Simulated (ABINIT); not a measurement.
# Aluminum (Fm-3m): electron-phonon coupling, part 4 of 5

Aim: phonons of metallic Aluminum (Fm-3m) and how strongly they couple to the electrons.

ABINIT 10.8.3; DFT PBE, scalar-relativistic, plane waves, PseudoDojo norm-conserving pseudopotentials.

So far. Step 7 (Dispersion): All branches are real along the path. Step 8 (Density of states): At 300 K the heat capacity has reached 92 % of the Dulong-Petit value. The relaxed cell has a = 4.039 Å (conventional setting).

## Step 10: Coupling on the Fermi surface

The double-delta sum over the Fermi surface is done by tetrahedra, which need no width.

File eph.abi:

```
# electron-phonon driver
optdriver 7
eph_task 1
getwfk_filepath "nscfo_WFK"
getddb_filepath "all_DDB"
getdvdb_filepath "all_DVDB"
ddb_ngqpt 4 4 4
eph_intmeth 2
eph_fsewin 0.15
symdynmat 0
dipdip 0
dipquad 0
quadquad 0
ph_ngqpt 12 12 12
ph_nqshift 1
ph_qshift 0.0 0.0 0.0
ph_intmeth 1
ph_smear 3.0 meV
ph_ndivsm 8
ph_nqpath 3
ph_qpath 
    0.0 0.0 0.0
    0.5 0.0 0.5
    0.625 0.25 0.625
prtphdos 0

# basis, mesh and filling
ecut 16.0
ngkpt 36 36 36
nshiftk 1
shiftk 0.0 0.0 0.0
istwfk *1
occopt 7
tsmear 0.01
nband 6
nstep 100
diemac 1000000.0
prtebands 0
prtgsr 0

# cell and atoms
acell 5.396704028 5.396704028 5.396704028
rprim 
    0.0 0.7071067812 0.7071067812
    0.7071067812 0.0 0.7071067812
    0.7071067812 0.7071067812 0.0
ntypat 1
znucl 13
natom 1
typat 1
xred 
    0.0 0.0 0.0
pp_dirpath "./pseudo"
pseudos "Al.upf"
```

Started as:

```
> mrgdv merge all_DVDB dfpt_gammao_POT1 dfpt_qo_DS1_POT1 dfpt_qo_DS1_POT2 dfpt_qo_DS2_POT1 dfpt_qo_DS2_POT2 dfpt_qo_DS3_POT1 dfpt_qo_DS4_POT1 dfpt_qo_DS4_POT2 dfpt_qo_DS4_POT3 dfpt_qo_DS5_POT1 dfpt_qo_DS5_POT3 dfpt_qo_DS6_POT1 dfpt_qo_DS7_POT1 dfpt_qo_DS7_POT2
> OMP_NUM_THREADS=1 mpirun -n 2 abinit eph.abi > eph.log
```

eph.abo, the main output file:

```text
[banners, grids, parts of the stress and lines that vanish by symmetry left out]
- input  file    -> eph.abi
- output file    -> eph.abo
- root for input  files -> ephi
- root for output files -> epho

 Symmetries : space group Fm -3 m (#225); Bravais cF (face-center cubic)
================================================================================
 Values of the parameters that define the memory need of the present run
     intxc =       0    ionmov =       0      iscf =       7    lmnmax =       6
     lnmax =       6     mgfft =      20  mpssoang =       3    mqgrid =    3001
     natom =       1  nloc_mem =       1    nspden =       1   nspinor =       1
    nsppol =       1      nsym =      48    n1xccc =    2501    ntypat =       1
    occopt =       7   xclevel =       2
-    mband =           6        mffmem =           1         mkmem =         620
       mpw =         349          nfft =        8000          nkpt =        1240
================================================================================
================================================================================

--------------------------------------------------------------------------------
------------- Echo of variables that govern the present computation ------------
--------------------------------------------------------------------------------
-
- outvars: echo of selected default values
-   iomode0 =  0 , fftalg0 =312 , wfoptalg0 =  0
-
- outvars: echo of global parameters not present in the input file
-  max_nthreads =    1
-
 -outvars: echo values of preprocessed input variables --------
            acell      5.3967040280E+00  5.3967040280E+00  5.3967040280E+00 Bohr
              amu      2.69815390E+01
        ddb_ngqpt        4    4    4
           dipdip           0
          dipquad           0
             ecut      1.60000000E+01 Hartree
       eph_fsewin      1.50000000E-01 Hartree
-          fftalg         312
           istwfk        1    0    0    0    0    0    0    0    0    0
                         0    0    0    0    0    0    0    0    1    0
                         0    0    0    0    0    0    0    0    0    0
                         0    0    0    0    0    0    0    0    0    0
                         0    0    0    0    0    0    0    0    0    0
                       outvar_i_n : Printing only first  50 k-points.
              ixc     -101130
              kpt      0.00000000E+00  0.00000000E+00  0.00000000E+00
                       2.77777778E-02  0.00000000E+00  0.00000000E+00
                       5.55555556E-02  0.00000000E+00  0.00000000E+00
                       8.33333333E-02  0.00000000E+00  0.00000000E+00
                       [...]
                       outvar_i_n : Printing only first  50 k-points.
         kptrlatt       36    0    0      0   36    0      0    0   36
          kptrlen      1.94281345E+02
P           mkmem         620
            natom           1
            nband           6
            ngfft          20      20      20
             nkpt        1240
            nstep         100
             nsym          48
           ntypat           1
              occ      2.000000  1.000000  0.000000  0.000000  0.000000  0.000000
                       2.000000  1.000000  0.000000  0.000000  0.000000  0.000000
                       2.000000  1.000000  0.000000  0.000000  0.000000  0.000000
                       2.000000  1.000000  0.000000  0.000000  0.000000  0.000000
                       [...]
                       prtocc : prtvol=0, do not print more k-points.
           occopt           7
        optdriver           7
       ph_intmeth        1
        ph_ndivsm           8
         ph_ngqpt       12   12   12
        ph_nqpath           3
         ph_smear      1.10247967E-04 Hartree
        prtebands           0
           prtgsr           0
         prtphdos           0
         quadquad           0
            rprim      0.0000000000E+00  7.0710678120E-01  7.0710678120E-01
                       7.0710678120E-01  0.0000000000E+00  7.0710678120E-01
                       7.0710678120E-01  7.0710678120E-01  0.0000000000E+00
          spgroup         225
        symdynmat        0
           symrel      1  0  0   0  1  0   0  0  1      -1  0  0   0 -1  0   0  0 -1
                       0 -1  1   0 -1  0   1 -1  0       0  1 -1   0  1  0  -1  1  0
                      -1  0  0  -1  0  1  -1  1  0       1  0  0   1  0 -1   1 -1  0
                       0  1 -1   1  0 -1   0  0 -1       0 -1  1  -1  0  1   0  0  1
                       [...]
            typat      1
              wtk        0.00002    0.00017    0.00017    0.00017    0.00017    0.00017
                         0.00017    0.00017    0.00017    0.00017    0.00017    0.00017
                         0.00017    0.00017    0.00017    0.00017    0.00017    0.00017
                         0.00009    0.00013    0.00051    0.00051    0.00051    0.00051
                       [...]
                       outvars : Printing only first  50 k-points.
            znucl       13.00000

================================================================================

 chkinp: Checking input parameters for consistency.

================================================================================
== DATASET  1 ==================================================================
-   mpi_nproc: 2, omp_nthreads: 1 (-1 if OMP is not activated)

--- !DatasetInfo
iteration_state: {dtset: 1, }
dimensions: {natom: 1, nkpt: 1240, mband: 6, nsppol: 1, nspinor: 1, nspden: 1, mpw: 349, }
cutoff_energies: {ecut:  16.0, pawecutdg:  -1.0, }
electrons: {nelect:   3.00000000E+00, charge:   0.00000000E+00, occopt:   7.00000000E+00, tsmear:   1.00000000E-02, }
meta: {optdriver: 7, eph_task: 1, }
...

 mkfilename: getwfk from: nscfo_WFK

 mkfilename: getddb from: all_DDB

 mkfilename: getdvdb from: all_DVDB

- Reading GS states from WFK file: nscfo_WFK
- Reading DDB from file: all_DDB
- Reading DVDB from file: all_DVDB

  ==== Info on the Cryst% object ====
 Real(R)+Recip(G) space primitive vectors, cartesian coordinates (Bohr,Bohr^-1):
 R(1)=  0.0000000  3.8160460  3.8160460  G(1)= -0.1310257  0.1310257  0.1310257
 R(2)=  3.8160460  0.0000000  3.8160460  G(2)=  0.1310257 -0.1310257  0.1310257
 R(3)=  3.8160460  3.8160460  0.0000000  G(3)=  0.1310257  0.1310257 -0.1310257
 Unit cell volume ucvol=  1.1114011E+02 bohr^3
 Angles (23,13,12)=  6.00000000E+01  6.00000000E+01  6.00000000E+01 degrees
 Time-reversal symmetry is present
 Reduced atomic positions [iatom, xred, symbol]:
    1)    0.0000000  0.0000000  0.0000000  Al

 DDB file with 8 blocks has been read.
- Cannot find dielectric tensor and Born effective charges in DDB file: all_DDB
 Values initialized with zeros.
- Cannot find quadrupole tensor in DDB file: all_DDB
 Values initialized with zeros.
       Homogeneous q point set in the B.Z.
 Grid q points  :       64
  1)   0.00000000E+00  0.00000000E+00  0.00000000E+00
  2)   2.50000000E-01  0.00000000E+00  0.00000000E+00
  3)   5.00000000E-01  0.00000000E+00  0.00000000E+00
  4)  -2.50000000E-01  0.00000000E+00  0.00000000E+00
  5)   0.00000000E+00  2.50000000E-01  0.00000000E+00
  6)   2.50000000E-01  2.50000000E-01  0.00000000E+00
  7)   5.00000000E-01  2.50000000E-01  0.00000000E+00
  8)  -2.50000000E-01  2.50000000E-01  0.00000000E+00
  9)   0.00000000E+00  5.00000000E-01  0.00000000E+00
 10)   2.50000000E-01  5.00000000E-01  0.00000000E+00
 11)   5.00000000E-01  5.00000000E-01  0.00000000E+00
 12)  -2.50000000E-01  5.00000000E-01  0.00000000E+00
 13)   0.00000000E+00 -2.50000000E-01  0.00000000E+00
 14)   2.50000000E-01 -2.50000000E-01  0.00000000E+00
[...]
58)   2.50000000E-01  5.00000000E-01 -2.50000000E-01
 59)   5.00000000E-01  5.00000000E-01 -2.50000000E-01
 60)  -2.50000000E-01  5.00000000E-01 -2.50000000E-01
 61)   0.00000000E+00 -2.50000000E-01 -2.50000000E-01
 62)   2.50000000E-01 -2.50000000E-01 -2.50000000E-01
 63)   5.00000000E-01 -2.50000000E-01 -2.50000000E-01
 64)  -2.50000000E-01 -2.50000000E-01 -2.50000000E-01

 The interatomic forces have been obtained

--- Pseudopotential description ------------------------------------------------
- pspini: atom type   1  psp file is ./pseudo/Al.upf

   1.22442163E+01                                ecore*ucvol(ha*bohr**3)
--------------------------------------------------------------------------------

 Linear tetrahedron method.
 Mesh step:  10.0 (meV) with npts: 3357
 From emin:  -4.6 to emax:  28.9 (eV)
 Number of k-points in the IBZ: 1240
 Fermi level:   6.96865592E+00 (eV)
 Total electron DOS at Fermi level in states/eV:   3.91272170E-01
 Total number of electrons at eF:    3.0

- Writing electron DOS to file: epho_EDOS

 ==== Fermi surface info ====
 FS integration done with tetrahedron method
 Total number of k-points in the full mesh: 46656
 For spin: 1
    Number of BZ k-points close to the Fermi surface: 40083 [ 85.9 %]
    Maximum number of bands crossing the Fermi level: 4
    min band: 1
    Max band: 4

 q-point =    0.000000E+00    0.000000E+00    0.000000E+00
 Mode number    Frequency (Ha)  Linewidth (Ha)  Lambda(q,n)
    1        0.000000E+00    0.000000E+00    0.000000E+00
    2        0.000000E+00    0.000000E+00    0.000000E+00
    3        0.000000E+00    0.000000E+00    0.000000E+00

 q-point =    2.500000E-01    0.000000E+00    0.000000E+00
 Mode number    Frequency (Ha)  Linewidth (Ha)  Lambda(q,n)
    1        5.059908E-04    4.698634E-07    5.486645E-02
    2        5.059908E-04    4.698633E-07    5.486644E-02
    3        1.034600E-03    6.386896E-06    1.783880E-01

 q-point =    5.000000E-01    0.000000E+00    0.000000E+00
 Mode number    Frequency (Ha)  Linewidth (Ha)  Lambda(q,n)
    1        6.384903E-04    1.144245E-06    8.391330E-02
    2        6.384903E-04    1.144245E-06    8.391330E-02
    3        1.422939E-03    1.198004E-05    1.768912E-01

 q-point =    2.500000E-01    2.500000E-01    0.000000E+00
 Mode number    Frequency (Ha)  Linewidth (Ha)  Lambda(q,n)
    1        6.272657E-04    1.547280E-06    1.175673E-01
    2        6.272657E-04    1.547280E-06    1.175673E-01
    3        1.024603E-03    1.258513E-05    3.583989E-01

 q-point =    5.000000E-01    2.500000E-01    0.000000E+00
 Mode number    Frequency (Ha)  Linewidth (Ha)  Lambda(q,n)
    1        7.872025E-04    2.584924E-06    1.247083E-01
    2        1.012744E-03    2.968959E-06    8.654174E-02
[...]
q-point =   -2.500000E-01    2.500000E-01    0.000000E+00
 Mode number    Frequency (Ha)  Linewidth (Ha)  Lambda(q,n)
[...]
3        1.265460E-03    1.151122E-05    2.149043E-01

 q-point =    5.000000E-01    5.000000E-01    0.000000E+00
 Mode number    Frequency (Ha)  Linewidth (Ha)  Lambda(q,n)
    1        8.934523E-04    2.720540E-06    1.018903E-01
    2        8.934523E-04    2.720540E-06    1.018903E-01
    3        1.510845E-03    9.884248E-06    1.294567E-01

 q-point =   -2.500000E-01    5.000000E-01    2.500000E-01
 Mode number    Frequency (Ha)  Linewidth (Ha)  Lambda(q,n)
    1        9.816264E-04    2.178406E-06    6.758758E-02
    2        1.222645E-03    8.123057E-06    1.624574E-01
    3        1.222645E-03    8.123066E-06    1.624576E-01

 lambda=   0.3862

== END DATASET(S) ==============================================================
================================================================================

 -outvars: echo values of variables after computation
            acell      5.3967040280E+00  5.3967040280E+00  5.3967040280E+00 Bohr
           etotal      0.0000000000E+00
            fcart      0.0000000000E+00  0.0000000000E+00  0.0000000000E+00
           strten      0.0000000000E+00  0.0000000000E+00  0.0000000000E+00
================================================================================
```

The job ended after 4.5 min (2 MPI ranks of Intel Xeon 6975P-C (Granite Rapids), shared host; 9 min of CPU time).

This step gave:

```yaml
electron_phonon_coupling_constant: 0.3862
density_of_states_at_the_fermi_level: 0.3913 states/eV/cell
logarithmic_mean_frequency_weighted_by_the_coupling: 319.4 K
```

Couplings of single modes at the solved wavevectors; frequencies and widths converted from Hartree. Mode couplings:

```csv
q (fractions),mode,frequency (cm⁻¹),lambda,linewidth (GHz)
0.25 0 0,1,111.1,0.0549,3.09
0.25 0 0,2,111.1,0.0549,3.09
0.25 0 0,3,227.1,0.1784,42.02
0.5 0 0,1,140.1,0.0839,7.53
0.5 0 0,2,140.1,0.0839,7.53
0.5 0 0,3,312.3,0.1769,78.82
0.25 0.25 0,1,137.7,0.1176,10.18
0.25 0.25 0,2,137.7,0.1176,10.18
0.25 0.25 0,3,224.9,0.3584,82.81
0.5 0.25 0,1,172.8,0.1247,17.01
0.5 0.25 0,2,222.3,0.0865,19.53
0.5 0.25 0,3,295.3,0.1818,72.43
-0.25 0.25 0,1,154.4,0.0261,2.84
-0.25 0.25 0,2,209.1,0.1492,29.79
-0.25 0.25 0,3,277.7,0.2149,75.74
0.5 0.5 0,1,196.1,0.1019,17.9
0.5 0.5 0,2,196.1,0.1019,17.9
0.5 0.5 0,3,331.6,0.1295,65.04
-0.25 0.5 0.25,1,215.4,0.0676,14.33
-0.25 0.5 0.25,2,268.3,0.1625,53.45
-0.25 0.5 0.25,3,268.3,0.1625,53.45
```

ω_log is not in the output file: it is worked out here from the mode couplings with the weights of the stars. The run also writes an interpolated α²F; it is smeared by 3 meV, which distorts soft spectra, and is not used here.

λ sums to 0.39 on the q mesh, where the acoustic modes at Γ count as zero; the strongest single coupling, 0.36, is that of mode 3 at q = (0.25 0.25 0) (the Gaussian sums give totals of 0.36).

(Continued in part 5 of 5.)

[Host names and launcher messages were left out of these logs when they were recorded.]

[Logs are printed without paths, hosts, clocks, repeated set-up lines and the standing remarks that a program may print on its own settings, such as how far it seeks lower states.]

[Hosts, paths, dates, database ids (printed as entryN), source tags and the programs' standing remarks are cut or masked in the printed files.]
